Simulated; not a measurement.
## Second-order optical response of AlN

How strongly does AlN double the frequency of light?

Main program and level: unnamed code; DFT, PBE, plane-wave PAW, default files, scalar-relativistic, independent-particle optical response without local fields.

## Step 1: Starting point

Symmetry: F-43m, No. 216, cubic system. Conventional cell: a = 4.368 Å, b = 4.368 Å, c = 4.368 Å, α = 90.00°, β = 90.00°, γ = 90.00°. Al has 4 N at 1.89 Å nearest. Nearest to N lie 4 Al at 1.89 Å. Farther neighbours and most contacts between anions are not listed.

## Step 2: Ground state and bands

First the ground state: is it a metal or has it a gap?

This step: DFT, PBE, plane-wave PAW, default files, scalar-relativistic, ground state.

input.yaml

```yaml
crystal:
  lattice:
    - [0.0, 2.1839935596, 2.1839935596]
    - [2.1839935596, 0.0, 2.1839935596]
    - [2.1839935596, 2.1839935596, 0.0]
  atoms:
    - { symbol: Al, position: [0.0, 0.0, 0.0] }
    - { symbol: "N", position: [0.25, 0.25, 0.25] }
kpoints:
  mp_grid: { grid: [9, 9, 9] }
  band_path:
    path:
      - [[0.0, 0.0, 0.0], [0.5, 0.0, 0.5], [0.5, 0.25, 0.75], [0.375, 0.375, 0.75], [0.0, 0.0, 0.0], [0.5, 0.5, 0.5], [0.625, 0.25, 0.625], [0.5, 0.25, 0.75], [0.5, 0.5, 0.5], [0.375, 0.375, 0.75]]
      - [[0.625, 0.25, 0.625], [0.5, 0.0, 0.5]]
    npoints: 7
scf:
  occupations: { method: fermi_dirac, width: 0.05 }
  n_extra_bands: 6
hamiltonian:
  xc: pbe
  pseudopotentials: { kind: paw }
output:
  forces: true
  stress: true
  populations: true
  write_bands: true
  write_density: true
  write_potential: true
  elf: true
  volumetric_format: npy
```

Command:

```sh
$ dft run input.yaml --threads 4 --pin off --max-ram 8192MiB --backend cpu --events-out ev --progress --plain --runs-dir out
```

Numbers of over 12 decimals in the logs are rounded to 6 here.

The log of the run:

```text
[...]
Crystal: 2 atoms, lattice volume = 20.835 Å³
Basis set: ecut = 420 eV, 411 PW (Γ), exchange–correlation on 48×48×48 points (8 copies of the dense FFT grid, shifted against one another)
Bands: 10, of which v1, the nominal top of the filled ones, is band 4 counted from 1 (3 counted from 0)
[...]
Space group: F-43m (ITA 216), of the structure as read, at distance tolerance 2.8e-5 Å
k-points: 35 of 729 (time reversal used)
[...]
preconditioner: auto → none  [insulator: Δε(μ)=3.511 eV  Ē_g=17.826 eV  σ=0.050 eV  W_gap=1.00  n_scr=0 (ndim 8)  ℏωp=23.0 eV  f_vac=0.000  D(μ)=0.00/eV (n_scr^D=0)  ε∞_Penn≈2.7]
[...]
SCF 1 converged in 6 iterations: F = -924.203532 eV  dr2 = 4.86e-12
[...]
SCF converged after 6 iterations
Free energy (F): -924.203532 eV
[...]
Fermi energy:    8.749918 eV
[...]
```

Elapsed: 0.53 s, on 4 threads of Arm Neoverse V2, shared host; peak memory 0.26 GiB; 1.6 s of CPU time.

Read-outs, printed or worked out from the files:

- free energy: -924.2035 eV
- Fermi energy: 8.750 eV
- gap by band count: 3.510 eV
- electrons: 8
- symmetry operations: 24
- pressure: 4.864 GPa
- gap on the k-mesh: 3.510 eV
- volume: 20.83 Å³
- gap on the path: 3.326 eV
- least direct gap on the path: 4.186 eV

There is a gap, 3.33 eV on the path. The cell is left with a pressure of 4.9 GPa, as it stands unrelaxed at this level.

## Step 3: Spectrum

With the density converged, the vertical transitions are summed over the zone.

This step: DFT, PBE, plane-wave PAW, default files, scalar-relativistic, independent-particle optical response without local fields.

input.yaml, the sections that differ from step 2:

```yaml
kpoints:
  mp_grid: { grid: [9, 9, 9] }
scf:
  occupations: { method: fixed }
output:
  optics:
    e_range: [0, 20]
    de: 0.05
    sigma: 0.1
    nscf_kmesh: { grid: [12, 12, 12] }
    bands: { spectra_wanted_up_to: 20 }
# crystal, hamiltonian: as in step 2
```

The log of the run:

```text
[...]
Crystal: 2 atoms, lattice volume = 20.835 Å³
Basis set: ecut = 420 eV, 411 PW (Γ)
Bands: 8, of which v1, the nominal top of the filled ones, is band 4 counted from 1 (3 counted from 0)
Symmetry: 24 space group operations
[...]
k-points: 35 of 729 (time reversal used)
[...]
SCF iter   1: F=—  HF=-924.203341 eV  |F-HF|=—  |Δ(HF+E_count)|=         —  Δρ=7.10e-4  dr2=3.17e-5  ethr=1.77e-3  ⟨swp⟩=4.7  Hψ=1850  notcnv=0  defer=14
[...]
SCF iter   6: F=-924.203489 eV  HF=-924.203489 eV  |F-HF|=5.12e-12  |Δ(HF+E_count)|=   2.09e-9  Δρ=2.23e-7  dr2=4.26e-12  ethr=1.00e-12  ⟨swp⟩=1.5  Hψ=1018  notcnv=0
SCF 1 converged in 6 iterations: F = -924.203489 eV  dr2 = 4.26e-12
[...]
NSCF: frozen V_eff on 72 k-points
[...]
output.optics: what the bands over the 16 summed would add to eps1, eps2 and the energy-loss function is held between a lower and an upper bound (8 Lanczos steps). eps1, eps2 and their loss function (loss_summed_bands) are given on every row as the summed bands alone make them. Along an axis, on a row where the two bounds hold the loss function to about 1 % of the greater of itself and 0.5 % of |1/eps|, its cell (loss_completed) is given, with the completed eps1 and eps2 that it is formed of (a cell that is left empty reads nan in the table and null in the record). The two bounds hold it so along every axis on all 401 rows up to 20.000 eV. [rest of the remark cut]
SCF converged after 6 iterations
Free energy (F): -924.203489 eV
[...]
Internal energy: -924.203489 eV  (E = F + TS)
E sigma→0 (E₀):  -924.203489 eV
Fermi energy:    6.970758 eV
[...]
--- Band table (eV; the first three rows and the last of 35) ---
[...]
```

Elapsed: 3.3 s, on 4 threads; peak memory 0.46 GiB.

Numbers from this step:

```
electronic dielectric constant ε∞, mean over x, y and z (by symmetry where fewer were run) : 4.726
absorption onset, first axis (α over 10⁴ cm⁻¹, or the direct gap if that lies higher)      : 4.186 eV
main peak of Im epsilon, first axis                                                        : 7.999 eV
least direct gap on the mesh                                                               : 4.186 eV
bands summed                                                                               : 16
spectra valid up to                                                                        : 30.90 eV
program's estimate of the k-sum error in Im epsilon                                        : 0.06 %
electrons in the f-sum                                                                     : 6.264
```

The Im ε, any direction has structure finer than the step of the table below, so its rows give means over 0.5 eV, whole bins alone (the curve runs from 0 to 20 eV). Peaks (eV: height): 8.00: 8.89, 9.85: 5.22, 11.25: 7.26, 12.75: 6.47.

Im ε, any direction against photon energy; means over each step:

| photon energy (eV) | Im ε, any direction |
| --- | --- |
| 3.5 | 0 |
| 4.0 | 0.0366 |
| 4.5 | 0.579 |
| 5.0 | 1.19 |
| 5.5 | 2.90 |
| 6.0 | 4.13 |
| 6.5 | 5.43 |
| 7.0 | 7.36 |
| 7.5 | 7.65 |
| 8.0 | 8.19 |
| 8.5 | 4.34 |
| 9.0 | 2.87 |
| 9.5 | 4.65 |
| 10.0 | 4.70 |
| 10.5 | 4.33 |
| 11.0 | 5.86 |
| 11.5 | 5.90 |
| 12.0 | 5.70 |
| 12.5 | 5.97 |
| 13.0 | 5.19 |
| 13.5 | 3.35 |
| 14.0 | 2.96 |
| 14.5 | 2.76 |
| 15.0 | 1.88 |
| 15.5 | 1.33 |
| 16.0 | 1.12 |
| 16.5 | 0.982 |
| 17.0 | 0.820 |
| 17.5 | 0.714 |
| 18.0 | 0.567 |
| 18.5 | 0.418 |
| 19.0 | 0.376 |
| 19.5 | 0.373 |

## Step 4: Second-order susceptibility

Perturbation theory gives the static χ(2) as a third derivative of the energy, with local fields and without empty bands; it vanishes with a centre of inversion.

This step: DFT, PBE, plane-wave PAW, default files, scalar-relativistic, static second-order response by perturbation theory.

input.yaml, the sections that differ from step 3:

```yaml
dielectric:
  raman: true
# crystal, kpoints, scf, hamiltonian: as in step 3
# output: removed
```

The log of the run:

```text
[...]
Crystal: 2 atoms, lattice volume = 20.835 Å³
Basis set: ecut = 420 eV, 411 PW (Γ), exchange–correlation on 48×48×48 points (8 copies of the dense FFT grid, shifted against one another)
Bands: 8, of which v1, the nominal top of the filled ones, is band 4 counted from 1 (3 counted from 0)
[...]
k-points: 125 of 729 (irreducible under 4 space group operations, time reversal used)
[...]
SCF 1 converged in 6 iterations: F = -924.203532 eV  dr2 = 4.12e-12
[...]
DFPT response loops at Γ: preconditioner auto → none (the input reference at scf.mixing.eps_inf says where Resta's filter doesn't serve); β = 0.50; Broyden in place of MSR1
[...]
Bands: 5, of which v1, the nominal top of the filled ones, is band 4 counted from 1 (3 counted from 0)
k-points: 110
[...]
SCF 1 converged in 5 iterations: F = -924.206237 eV  dr2 = 2.19e-12
[...]
SCF converged after 6 iterations
Free energy (F): -924.203532 eV
[...]
Fermi energy:    6.970704 eV
[...]
ε∞ (high-frequency dielectric tensor):
[...]
solved inside a basis spanned on kpoints, on 10×10×10 k-points transformed towards the longest dipole: ε∞ is read to err by 1.2e-2, Z* by 9.0e-3 e (field_mesh: kpoints solves on kpoints); Z* is corrected for what the basis lacks
[...]
```

The job ended after 17 s (4 threads; peak memory 0.56 GiB; 65 s of CPU time).

This step gave:

| Quantity | Value |
| --- | --- |
| largest chi(2) component at low energy | 0.3992 pm/V |

Static second-order susceptibility; symmetry ties some of these components together. Chi2, by row:

| component | χ(2) (pm/V) | d (pm/V) |
| --- | --- | --- |
| xyz | -0.4 | -0.2 |

## Step 5: What came out

* gap on the path: 3.33 eV
* least direct gap on the path: 4.19 eV
* electronic dielectric constant ε∞, mean over x, y and z (by symmetry where fewer were run) (independent particles): 4.73
* absorption onset, first axis (α over 10⁴ cm⁻¹, or the direct gap if that lies higher): 4.19 eV
* main peak of Im epsilon, first axis: 8.00 eV
* largest chi(2) component at low energy (second-order susceptibility): 0.399 pm/V

**Reading.** The largest component at low energy is 0.399 pm/V. In the base spectrum excitons and phonon-assisted transitions are missing, and so are local fields; PBE gaps are as a rule too small, which pulls the onset down and ε∞ up. In the base run ε includes the program's bounded estimate of what the bands above those summed add.

[Logs are printed without paths, hosts, clocks, repeated set-up lines and the standing remarks that a program may print on its own settings, such as how far it seeks lower states.]

[Hosts, paths, dates, database ids (printed as entryN), source tags and the programs' standing remarks are cut or masked in the printed files.]
